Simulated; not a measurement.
# Optical spectrum of NiSe (model structure), level by level, part 2 of 2

Aim: to see which settings the spectrum of NiSe (model structure) depends on, and what each costs. The structure is a model built here, which may or may not match a known phase.

DFT, PBE, plane-wave PAW, default files, scalar-relativistic, independent-particle optical response without local fields.

So far. Step 5 (Functional PBEsol): The strongest peak stays at 1.59 eV, at about the same cost. Step 7 (Functional LDA): The strongest peak goes from 1.59 to 1.60 eV, at about the same cost.

## (8) Line width, 0.2 eV

The broadening is typed; it stands in for lifetimes and for the finite mesh, and it sets peak heights.

This step: DFT, PBE, plane-wave PAW, default files, scalar-relativistic, independent-particle optical response without local fields.

Input file input.yaml:

```yaml
crystal:
  lattice:
    - [3.7399210939, -6.0e-09, 0.0]
    - [1.8699605521, 3.2388666725, 0.0]
    - [0.0, 0.0, 18.23]
  atoms:
    - { symbol: Se, position: [0.0, 0.0, 0.4113515604] }
    - { symbol: Se, position: [0.6666666667, 0.6666666667, 0.5886484396] }
    - { symbol: Ni, position: [0.0, 0.0, 0.5403060713] }
    - { symbol: Ni, position: [0.6666666667, 0.6666666667, 0.4596939287] }
kpoints:
  mp_grid: { grid: [11, 11, 1] }
scf:
  occupations: { method: fermi_dirac, width: 0.05 }
hamiltonian:
  xc: pbe
  pseudopotentials: { kind: paw }
output:
  optics:
    e_range: [0, 10]
    de: 0.05
    sigma: 0.2
    drude_damping: 0.05
    nscf_kmesh: { grid: [21, 21, 1] }
    bands: { spectra_wanted_up_to: 10 }
```

The run is started by

```
dft run input.yaml --threads 4 --pin off --max-ram 8192MiB --backend cpu --events-out ev --progress --plain --runs-dir out
```

Numbers of over 12 decimals in the logs are rounded to 6 here.

The log of the run:

```text
[...]
Crystal: 4 atoms, lattice volume = 220.822 Å³
Basis set: ecut = 420 eV, 4345 PW (Γ)
Bands: 41, of which v1, the nominal top of the filled ones, is band 34 counted from 1 (33 counted from 0)
[...]
k-points: 16 of 121
[...]
SCF 1 converged in 11 iterations: F = -22618.677443 eV  dr2 = 2.97e-12
[...]
SCF converged after 11 iterations
Free energy (F): -22618.677443 eV
[...]
Fermi energy:    0.452032 eV
[...]
(head of the table of spectra)
# intraband_term = drude
# n_periodic_directions = 2
[...]
# eps1_interband_at_0_completed(xx yy zz) = 13.808034 13.808034 5.177445
# k_sum = mesh_cells
# eps2_relative_error = 0.0016
# drude_weight_relative_error = 0.0049
# eps1_interband_at_0_relative_error = 0.0080
# f_sum_interband_n_eff(xx yy zz) = 17.843165 17.843165 19.402235
# f_sum_interband_n_eff_momentum_only(xx yy zz) = 14.965710 14.965710 15.736097
# fermi_ev = 0.453201
# fermi_mp_grid = 21 21 1
# fermi_mp_shift = 0 0 0
# occupation_method = fermi_dirac
# smearing_width_ev = 5e-2
# drude_damping_ev = 5e-2
[...]
# drude_plasma_energy_ev(xx yy zz) = 2.909567 2.909567 0.000000
# f_sum_intraband_n_eff(xx yy zz) = 1.355765 1.355765 0.000000
# f_sum_n_eff(xx yy zz) = 19.198930 19.198930 19.402235 of n_electrons = 68.000000
```

Run time: 74 s. Hardware: 4 threads of Arm Neoverse V1, shared host; peak memory 1.5 GiB.

Read-outs, printed or worked out from the files:

- strongest absorbance peak: 8.965 eV
- peak absorbance: 16.90 %
- bands summed: 68
- spectra valid up to: 16.05 eV
- program's estimate of the k-sum error in Im epsilon: 0.16 %
- electrons in the f-sum: 19.20

The absorbance of the free sheet has structure finer than the step of the table below, so its rows give means over 0.25 eV, whole bins alone (the curve runs from 0.3 to 10 eV). Peaks (eV: height): base run 0.600: 12.1, 1.600: 18.6, 5.850: 12.5, 8.950: 17.6; line width, 0.2 eV 0.600: 8.32, 1.600: 14.9, 5.800: 11.1, 8.950: 16.9.

The runs together. The absorbance of the free sheet by photon energy; means over each step:

```
photon energy (eV)  base run (%)  line width, 0.2 eV (%)
              0.50          7.99                    6.67
              0.75          6.07                    6.93
              1.00          5.28                    5.40
              1.25          6.30                    7.17
              1.50          14.4                    13.0
              1.75          11.1                    11.4
              2.00          3.92                    4.90
              2.25          3.49                    3.45
              2.50          2.78                    2.80
              2.75          1.97                    2.05
              3.00          1.57                    1.62
              3.25          1.58                    1.70
              3.50          2.51                    2.47
              3.75          3.15                    3.15
              4.00          3.76                    3.64
              4.25          3.80                    3.93
              4.50          4.71                    4.48
              4.75          4.05                    4.22
              5.00          4.16                    4.43
              5.25          6.44                    6.56
              5.50          9.53                    9.27
              5.75          11.2                    10.8
              6.00          9.88                    10.1
              6.25          8.77                    8.91
              6.50          8.75                    8.40
              6.75          6.24                    6.50
              7.00          5.46                    5.76
              7.25          6.80                    6.58
              7.50          6.64                    6.90
              7.75          8.33                    8.37
              8.00          11.3                    11.4
              8.25          14.1                    13.8
              8.50          14.7                    14.8
              8.75          16.2                    16.2
              9.00          17.2                    16.7
              9.25          14.7                    14.8
              9.50          12.5                    12.8
              9.75          11.9                    11.8
```

The strongest peak, at 1.59 eV before, now lies at 8.97 eV (another peak of like height takes the lead), at about the same cost.

## (9) Runs side by side

Missteps, static runs and runs along another axis are left out of this table.

Times are for 4 threads of Arm Neoverse V1, shared host. The runs compared:

```
no.                        run  strongest absorbance peak (eV)     time  memory (GiB)
  1                   spectrum                           1.585     74 s           1.4
  2  uniaxial strain, x +2.0 %                           1.520  2.4 min           2.7
  3          functional PBEsol                           1.592     72 s           1.4
  4             functional LDA                           1.600     72 s           1.4
  5         line width, 0.2 eV                           8.965     74 s           1.5
```

## (10) Summary of results

* strongest absorbance peak: 1.59 eV
* peak absorbance: 18.7 %

In the base run the highest peak of the absorbance, the carriers’ rise at the lowest energies apart, is 18.7 % of normally incident light, at 1.59 eV (E ∥ x, up to 10 eV). The carriers' damping of 0.05 eV is typed, not computed; it shapes the response at the lowest energies. The run has no spin polarisation. A start with parallel moments lost them; other magnetic orders weren't tried. In the base run the cell is 18.2 Å high, and the in-plane polarisability is (ε − 1) times that height over 4π; a run in another cell uses its own height. The Fermi-Dirac width of 0.05 eV acts as an electron temperature of 580 K in the carriers' term.

[Logs are printed without paths, hosts, clocks, repeated set-up lines and the standing remarks that a program may print on its own settings, such as how far it seeks lower states.]

[Hosts, paths, dates, database ids (printed as entryN), source tags and the programs' standing remarks are cut or masked in the printed files.]
